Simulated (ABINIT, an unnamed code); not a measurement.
## Osmium: vibrational entropy S against temperature, fitted and tested on a withheld row

System: Osmium, 2 Os in the cell, space group P6_3/mmc. Cell as run: a = 2.751, b = 2.751, c = 4.352 Å, angles 90.0, 90.0, 120.0°, 2 atoms.

Method: DFT PBE, scalar-relativistic, plane waves, PseudoDojo norm-conserving pseudopotentials (ABINIT 10.8.3). Settings shared by all rows: cutoff 33 Ha, 12×12×6 k-mesh, nonlocal form Legendre, Gaussian occupations, smearing width 0.01 Ha, 3×3×2 q-mesh, DOS mesh 19×19×10. The base run prints -0.69 GPa, mostly the error of a finite basis; the relaxation, with a smoothed and higher cutoff, had brought the cell to rest. These are harmonic frequencies at zero temperature: anharmonic shifts and linewidths and thermal expansion are left out. Spin-orbit coupling is left out, which can matter for the heavy elements here. Electron-phonon sums were run after this but are left out, since no second program bore their λ out within 30 %; a λ that a log prints is not taken as a result. The q mesh stands for a supercell only 8.3 Å across, so branches between the solved wavevectors are rough. The cutoff lies under the value recommended for these files.

Harmonic thermodynamic functions per atom, summed over the density of states scaled to three modes an atom; melting is ignored.

Computed values, one withheld:

```csv
temperature (K),vibrational entropy S (J/mol-atom/K)
0,0.00
50,2.02
100,9.76
200,23.42
300,32.77
400,39.67
500,45.11
600,49.58
700,53.39
800,56.69
900,59.61
1000,?
```

**Question.** What vibrational entropy S should the row at temperature = 1000 K hold? Fit a suitable law to the other rows.

**Law.** At high temperature the harmonic entropy is S = 3R [ln(T/θ₀) + 1] + b/T², with kθ₀ the geometric mean of ħω, so S − 3R ln T is a straight line in 1/T² (3R = 24.943 J/(mol K), T in K). Only rows from 300 K up are used. In symbols, S − 3R ln T = c0 + c1 (10⁴/T²), with vibrational entropy S in J/mol-atom/K.

**Fit.** Least squares on 7 rows: the means are 0.0413953 for 10⁴/T² and -109.899 for S − 3R ln T; the sums about the means are Sxx = 0.00744136 and Sxy = 0.0424779. So c1 = Sxy/Sxx = 5.7084 and c0 = -109.899 − c1 × 0.0413953 = -110.135.

```csv
temperature (K),10⁴/T²,S − 3R ln T,computed,fit,computed − fit
300,0.11111,-109.5017,32.77,32.771,-0.001
400,0.0625,-109.7775,39.67,39.669,0.001
500,0.04,-109.9035,45.11,45.107,0.003
600,0.027778,-109.9812,49.58,49.585,-0.005
700,0.020408,-110.0162,53.39,53.388,0.002
800,0.015625,-110.0469,56.69,56.691,-0.001
900,0.012346,-110.0649,59.61,59.610,0.000
```

The intercept is 3R (1 − ln θ₀), so θ₀ = exp(1 − c0/3R) = 225 K, or 156 cm⁻¹.

**Prediction.** At temperature = 1000 K, 10⁴/T² = 0.01, the fit gives S − 3R ln T = -110.0779, so the law predicts 62.225 J/mol-atom/K. The computed value is 62.22 J/mol-atom/K, within one unit of its last digit of the prediction. The row lies beyond the fitted rows, so this is an extrapolation.

Measured cost of this study's runs, whether or not they are used above (ABINIT, PBE, Os, 2 atoms, k-mesh 12×12×6, cutoff 33 Ha), on shared hosts:

| run | q-mesh | hardware | wall time |
| --- | --- | --- | --- |
| single point | – | 16 MPI ranks of Arm Neoverse V2 | 9.2 s |
| phonons by linear response | 3×3×2 | 16 MPI ranks of Arm Neoverse V2 | 15 min |
| phonon density of states | 3×3×2 | 1 thread of Arm Neoverse V2 | 0.64 s |

Each time is that of one step. Some steps read the files of earlier runs, which need not all be listed here.

[Host names and launcher messages were left out of these logs when they were recorded.]

[Logs are printed without paths, hosts, clocks, repeated set-up lines and the standing remarks that a program may print on its own settings, such as how far it seeks lower states.]

[Hosts, paths, dates, database ids (printed as entryN), source tags and the programs' standing remarks are cut or masked in the printed files.]
